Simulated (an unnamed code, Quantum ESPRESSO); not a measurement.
# PtS2 (P-3m1): zone-centre phonons

Wanted: the vibrations of PtS2 (P-3m1) at Γ, by two programs.

Calculated with Quantum ESPRESSO 7.5; DFT LDA, scalar-relativistic, plane waves, PseudoDojo norm-conserving pseudopotentials.

## (1) Starting point

The structure is trigonal, space group P-3m1 (No. 164). The conventional cell has a = 3.543 Å, b = 3.543 Å, c = 5.039 Å, α = 90.00°, β = 90.00°, γ = 120.00°. Nearest to Pt lie 6 S at 2.34 Å. Nearest to S lie 3 Pt at 2.34 Å. Farther neighbours and most contacts between anions are not listed.

As a file:

```cif
data_structure
_symmetry_space_group_name_H-M 'P-3m1'
_symmetry_Int_Tables_number 164
_cell_length_a 3.5432
_cell_length_b 3.5432
_cell_length_c 5.0388
_cell_angle_alpha 90.000
_cell_angle_beta 90.000
_cell_angle_gamma 120.000
_cell_volume 54.78
loop_
_atom_site_label
_atom_site_type_symbol
_atom_site_symmetry_multiplicity
_atom_site_Wyckoff_symbol
_atom_site_fract_x
_atom_site_fract_y
_atom_site_fract_z
_atom_site_occupancy
Pt1 Pt 1 a 0.00000 0.00000 0.00000 1
S1 S 2 d 0.33333 0.66667 0.22700 1
```

## (2) A probe with smearing

Before anything dear is run, a loose run with smearing shows whether this is a metal and how far the cell is from rest.

File probe.in:

```
&control
   calculation = 'scf'
   prefix = 'x'
   outdir = './tmp'
   pseudo_dir = './pseudo'
   tprnfor = .true.
   tstress = .true.
   verbosity = 'high'
/
&system
   ibrav = 4
   celldm(1) = 6.6956776
   celldm(3) = 1.42210431
   nat = 3
   ntyp = 2
   ecutwfc = 84.0
   occupations = 'smearing'
   smearing = 'gaussian'
   degauss = 0.01
/
&electrons
   conv_thr = 1.0d-07
   mixing_beta = 0.7
   electron_maxstep = 100
/
ATOMIC_SPECIES
 Pt    195.0840  Pt.upf
 S      32.0600  S.upf
ATOMIC_POSITIONS crystal
 Pt     0.000000000   0.000000000   0.000000000
 S      0.333333330   0.666666670   0.227000000
 S      0.666666670   0.333333330   0.773000000
K_POINTS automatic
 6 6 4 0 0 0
```

On the command line:

```console
$ OMP_NUM_THREADS=1 mpirun -n 8 pw.x -nk 8 -in probe.in > probe.out
```

Output:

```text
[banners, grids, parts of the stress and lines that vanish by symmetry left out]
Program PWSCF v.7.5
     bravais-lattice index     =            4
     lattice parameter (alat)  =       6.6957  a.u.
[...]
kinetic-energy cutoff     =      84.0000  Ry
     charge density cutoff     =     336.0000  Ry
     scf convergence threshold =      1.0E-07
[...]
Exchange-correlation= SLA  PW   NOGX NOGC
                           (   1   4   0   0   0   0   0)
[...]
12 Sym. Ops., with inversion, found
[...]
(     0          1          0      )
                  (     0          0          1      )
[...]
(  0.0000000  1.0000000  0.0000000 )
                  (  0.0000000  0.0000000  1.0000000 )
[...]
(    -1         -1          0      )
                  (     0          0         -1      )
[...]
(    -1          0          0      )
                  (     0          0          1      )
[...]
( -0.8660254 -0.5000000  0.0000000 )
                  (  0.0000000  0.0000000  1.0000000 )
[...]
number of k points=    24  Gaussian smearing, width (Ry)=  0.0100
[...]
End of self-consistent calculation
[...]
the Fermi energy is    11.2090 ev
!    total energy              =    -305.69993197 Ry
[...]
convergence has been achieved in   9 iterations
[...]
atom    1 type  1   force =     0.00000000    0.00000000    0.00000000
     atom    2 type  2   force =     0.00000000    0.00000000    0.03075996
     atom    3 type  2   force =     0.00000000    0.00000000   -0.03075996
[...]
Total force =     0.043501     Total SCF correction =     0.000288
[...]
total   stress  (Ry/bohr**3)                   (kbar)     P=       33.73
[...]
XML data file, charge density, pseudopotentials, collected wavefunctions

   JOB DONE.
```

The job ended after 5.4 s (8 MPI ranks of Arm Neoverse V1, shared host; 43 s of CPU time).

Read from the output:

| Quantity | Value |
| --- | --- |
| volume per atom | 18.26 Å³ |
| pressure | 3.373 GPa |
| gap on the k-mesh | 0.8537 eV |

A gap of 0.85 eV opens on this mesh, so the crystal is taken as an insulator; the start stands at 3.4 GPa.

## (3) Relaxation

The relaxation runs at a cutoff a fifth above that of the response, since stress converges more slowly with the basis than frequencies do. Forces and stress are brought to rest with tight thresholds.

File relax.in:

```
&control
   calculation = 'vc-relax'
   prefix = 'x'
   outdir = './tmp'
   pseudo_dir = './pseudo'
   tprnfor = .true.
   tstress = .true.
   forc_conv_thr = 2.0d-05
   etot_conv_thr = 1.0d-07
   nstep = 40
/
&system
   ibrav = 4
   celldm(1) = 6.6956776
   celldm(3) = 1.42210431
   nat = 3
   ntyp = 2
   ecutwfc = 101
   occupations = 'fixed'
   nbnd = 17
/
&electrons
   conv_thr = 1.0d-11
   mixing_beta = 0.7
   electron_maxstep = 100
/
&ions
/
&cell
   press_conv_thr = 0.2
/
ATOMIC_SPECIES
 Pt    195.0840  Pt.upf
 S      32.0600  S.upf
ATOMIC_POSITIONS crystal
 Pt     0.000000000   0.000000000   0.000000000
 S      0.333333330   0.666666670   0.227000000
 S      0.666666670   0.333333330   0.773000000
K_POINTS automatic
 9 9 6 0 0 0
```

On the command line:

```console
$ OMP_NUM_THREADS=1 mpirun -n 8 pw.x -nk 8 -in relax.in > relax.out
```

Output:

```text
[banners, grids, parts of the stress and lines that vanish by symmetry left out]
[banner, memory and clock lines left out]
Program PWSCF v.7.5

[...]
kinetic-energy cutoff     =     101.0000  Ry
     charge density cutoff     =     404.0000  Ry
     scf convergence threshold =      1.0E-11
[...]
energy convergence thresh.=      1.0E-07
     force convergence thresh. =      2.0E-05
     press convergence thresh. =      2.0E-01
     Exchange-correlation= SLA  PW   NOGX NOGC
                           (   1   4   0   0   0   0   0)
[...]
12 Sym. Ops., with inversion, found
[...]
number of k points=    62
[...]
End of self-consistent calculation
[...]
highest occupied, lowest unoccupied level (ev):    10.7955   11.6595
!    total energy              =    -305.70022488 Ry
[...]
convergence has been achieved in  12 iterations
[...]
atom    1 type  1   force =     0.00000000    0.00000000    0.00000000
     atom    2 type  2   force =    -0.00000000    0.00000000    0.03065077
     atom    3 type  2   force =     0.00000000    0.00000000   -0.03065077
     Total force =     0.043347     Total SCF correction =     0.000007
[...]
total   stress  (Ry/bohr**3)                   (kbar)     P=       33.61
[...]
number of bfgs steps    =   0
[...]
CELL_PARAMETERS (alat=  6.69567760)
[...]
ATOMIC_POSITIONS (crystal)
Pt               0.0000000000        0.0000000000        0.0000000000
S                0.3333333300        0.6666666700        0.2302189582
S                0.6666666700        0.3333333300        0.7697810418
[...]
New effective cutoffs (rho, wfc):  399.34   99.90
[...]
End of self-consistent calculation
[...]
highest occupied, lowest unoccupied level (ev):    10.4634   11.2921
!    total energy              =    -305.70210620 Ry
[...]
convergence has been achieved in   8 iterations
[...]
atom    1 type  1   force =     0.00000000    0.00000000    0.00000000
     atom    2 type  2   force =     0.00000000    0.00000000    0.01240931
     atom    3 type  2   force =    -0.00000000   -0.00000000   -0.01240931
     Total force =     0.017549     Total SCF correction =     0.000001
[...]
total   stress  (Ry/bohr**3)                   (kbar)     P=       -6.56
[...]
number of bfgs steps    =   1
[...]
CELL_PARAMETERS (alat=  6.69567760)
[...]
ATOMIC_POSITIONS (crystal)
Pt               0.0000000000        0.0000000000        0.0000000000
[...]
New effective cutoffs (rho, wfc):  400.10  100.05
[...]
End of self-consistent calculation
[...]
highest occupied, lowest unoccupied level (ev):    10.4898   11.3122
!    total energy              =    -305.70255043 Ry
[...]
convergence has been achieved in   8 iterations
[...]
atom    1 type  1   force =     0.00000000   -0.00000000    0.00000000
     atom    2 type  2   force =     0.00000000    0.00000000    0.00816459
     atom    3 type  2   force =    -0.00000000   -0.00000000   -0.00816459
     Total force =     0.011546     Total SCF correction =     0.000007
[...]
total   stress  (Ry/bohr**3)                   (kbar)     P=      -11.19
[...]
number of bfgs steps    =   2
[...]
CELL_PARAMETERS (alat=  6.69567760)
[...]
ATOMIC_POSITIONS (crystal)
[...]
Total force =     0.000503     Total SCF correction =     0.000001
[...]
total   stress  (Ry/bohr**3)                   (kbar)     P=        9.41
[...]
number of bfgs steps    =  12
[...]
highest occupied, lowest unoccupied level (ev):    13.1631   13.1577
!    total energy              =    -305.70691106 Ry
[...]
convergence has been achieved in   8 iterations
[...]
Total force =     0.000095     Total SCF correction =     0.000001
[...]
total   stress  (Ry/bohr**3)                   (kbar)     P=        1.50
[...]
number of bfgs steps    =  13
[...]
highest occupied, lowest unoccupied level (ev):    13.1647   13.1485
!    total energy              =    -305.70691642 Ry
[...]
convergence has been achieved in   7 iterations
[...]
Total force =     0.000093     Total SCF correction =     0.000000
[...]
total   stress  (Ry/bohr**3)                   (kbar)     P=        0.06
[...]
number of bfgs steps    =  14
[...]
New effective cutoffs (rho, wfc):  491.51  123.77
[...]
highest occupied, lowest unoccupied level (ev):    13.1708   13.1515
!    total energy              =    -305.70691649 Ry
[...]
convergence has been achieved in   7 iterations
[...]
atom    2 type  2   force =     0.00000000    0.00000000    0.00002576
     atom    3 type  2   force =    -0.00000000    0.00000000   -0.00002576
     Total force =     0.000036     Total SCF correction =     0.000000
[...]
total   stress  (Ry/bohr**3)                   (kbar)     P=        0.02
[...]
number of bfgs steps    =  15
[...]
CELL_PARAMETERS (alat=  6.69567760)
[...]
ATOMIC_POSITIONS (crystal)
[...]
New effective cutoffs (rho, wfc):  491.55  123.78
[...]
End of self-consistent calculation
[...]
highest occupied, lowest unoccupied level (ev):    13.1720   13.1522
!    total energy              =    -305.70691649 Ry
[...]
convergence has been achieved in   6 iterations
[...]
atom    1 type  1   force =    -0.00000000    0.00000000    0.00000000
     atom    2 type  2   force =     0.00000000   -0.00000000    0.00000715
     atom    3 type  2   force =    -0.00000000   -0.00000000   -0.00000715
     Total force =     0.000010     Total SCF correction =     0.000000
[...]
total   stress  (Ry/bohr**3)                   (kbar)     P=        0.01
[...]
bfgs converged in  17 scf cycles and  16 bfgs steps
[...]
End of BFGS Geometry Optimization
     Final enthalpy           =    -305.7069164949 Ry
     File ./tmp/x.bfgs deleted, as requested
[...]
CELL_PARAMETERS (alat=  6.69567760)
[...]
ATOMIC_POSITIONS (crystal)
[...]
S                0.3333333300        0.6666666700        0.2610419306
S                0.6666666700        0.3333333300        0.7389580694
[...]
Final scf calculation at the relaxed structure.
[...]
kinetic-energy cutoff     =     101.0000  Ry
     charge density cutoff     =     404.0000  Ry
     scf convergence threshold =      1.0E-13
[...]
press convergence thresh. =      2.0E-01
     Exchange-correlation= SLA  PW   NOGX NOGC
                           (   1   4   0   0   0   0   0)
[...]
12 Sym. Ops., with inversion, found
[...]
number of k points=    62
[...]
End of self-consistent calculation
[...]
highest occupied, lowest unoccupied level (ev):    13.1720   13.1522
!    total energy              =    -305.70690162 Ry
[...]
convergence has been achieved in  13 iterations
[...]
atom    1 type  1   force =     0.00000000    0.00000000    0.00000000
     atom    2 type  2   force =     0.00000000    0.00000000    0.00000887
     atom    3 type  2   force =    -0.00000000   -0.00000000   -0.00000887
     Total force =     0.000013     Total SCF correction =     0.000000
[...]
total   stress  (Ry/bohr**3)                   (kbar)     P=       -0.02
[...]
XML data file, charge density, pseudopotentials, collected wavefunctions
```

It took 4.5 min on 8 MPI ranks.

Relaxation path:

```tsv
step	energy less that of the first step (eV)	largest force (eV/Å)	volume (Å³)
1	0.0000	0.7881	54.78
2	-0.0256	0.3191	55.73
3	-0.0316	0.2099	55.63
4	-0.0375	0.1352	55.35
5	-0.0441	0.0580	54.79
6	-0.0493	0.0160	53.88
7	-0.0524	0.0281	53.38
8	-0.0559	0.0315	52.94
9	-0.0614	0.0321	52.35
10	-0.0694	0.0292	51.53
11	-0.0795	0.0233	50.38
12	-0.0854	0.0252	48.88
13	-0.0892	0.0091	49.58
14	-0.0910	0.0017	49.89
15	-0.0910	0.0017	49.90
16	-0.0910	0.0007	49.89
17	-0.0910	0.0002	49.89
18	-0.0908	0.0002	49.89
```

```tsv
conventional cell, symmetrised	before	after	change
a (Å)	3.543	3.559	+0.4 %
b (Å)	3.543	3.559	+0.4 %
c (Å)	5.039	4.548	-9.7 %
volume (Å³/atom)	18.26	16.63	-8.9 %
```

The atoms that moved most (Å, as changes of fractional coordinates times the final cell):

```tsv
atom	dx	dy	dz	length
S3	0.000	0.000	-0.155	0.155
S2	0.000	0.000	0.155	0.155
```

Final coordinates:

```xyz
3
Lattice="3.5590 0.0000 0.0000 -1.7795 3.0822 0.0000 0.0000 0.0000 4.5477" Properties=species:S:1:pos:R:3 pbc="T T T"
Pt    0.0000    0.0000    0.0000
S     0.0000    2.0548    1.1871
S     1.7795    1.0274    3.3606
```

The last row of the table of steps is pw.x's closing run on a basis chosen anew for the final cell, so its energy can jump.

Numbers from this step:

```yaml
volume_per_atom: 16.63 Å³
pressure: -0.002333 GPa
gap_on_the_k_mesh: 0 eV
```

The volume changes by -8.9 % from the cell with which this run began.

## (4) Self-consistent run for the response

The response is built on this ground state, so it is converged far tighter than an energy would need. Occupations are smeared.

File scf.in:

```
&control
   calculation = 'scf'
   prefix = 'x'
   outdir = './tmp'
   pseudo_dir = './pseudo'
   tprnfor = .true.
   tstress = .true.
/
&system
   ibrav = 4
   celldm(1) = 6.72551153
   celldm(3) = 1.27781323
   nat = 3
   ntyp = 2
   ecutwfc = 84.0
   occupations = 'smearing'
   smearing = 'gaussian'
   degauss = 0.003
/
&electrons
   conv_thr = 1.0d-12
   mixing_beta = 0.7
   electron_maxstep = 100
/
ATOMIC_SPECIES
 Pt    195.0840  Pt.upf
 S      32.0600  S.upf
ATOMIC_POSITIONS crystal
 Pt     0.000000000   0.000000000   0.000000000
 S      0.333333333   0.666666667   0.261041931
 S      0.666666667   0.333333333   0.738958069
K_POINTS automatic
 12 12 8 0 0 0
```

On the command line:

```console
$ OMP_NUM_THREADS=1 mpirun -n 8 pw.x -nk 8 -in scf.in > scf.out
```

Output:

```text
[banners, grids, parts of the stress and lines that vanish by symmetry left out]
[banner, memory and clock lines left out]
Program PWSCF v.7.5

[...]
kinetic-energy cutoff     =      84.0000  Ry
     charge density cutoff     =     336.0000  Ry
     scf convergence threshold =      1.0E-12
[...]
Exchange-correlation= SLA  PW   NOGX NOGC
                           (   1   4   0   0   0   0   0)
[...]
12 Sym. Ops., with inversion, found
[...]
number of k points=   131  Gaussian smearing, width (Ry)=  0.0030
[...]
End of self-consistent calculation
[...]
the Fermi energy is    13.0051 ev
!    total energy              =    -305.70689502 Ry
[...]
convergence has been achieved in  13 iterations
[...]
atom    1 type  1   force =     0.00000000    0.00000000    0.00000000
     atom    2 type  2   force =     0.00000000    0.00000000    0.00041994
     atom    3 type  2   force =     0.00000000    0.00000000   -0.00041994
     Total force =     0.000594     Total SCF correction =     0.000000
[...]
total   stress  (Ry/bohr**3)                   (kbar)     P=       -0.08
[...]
XML data file, charge density, pseudopotentials, collected wavefunctions
```

Wall time 33 s (8 MPI ranks); 4.4 min of CPU time.

This step gave:

```yaml
pressure: -0.007667 GPa
```

The cell stands at -0.0077 GPa, close enough for phonons.

[end of part 1 of 3]

[Host names and launcher messages were left out of these logs when they were recorded.]

[Logs are printed without paths, hosts, clocks, repeated set-up lines and the standing remarks that a program may print on its own settings, such as how far it seeks lower states.]

[Hosts, paths, dates, database ids (printed as entryN), source tags and the programs' standing remarks are cut or masked in the printed files.]
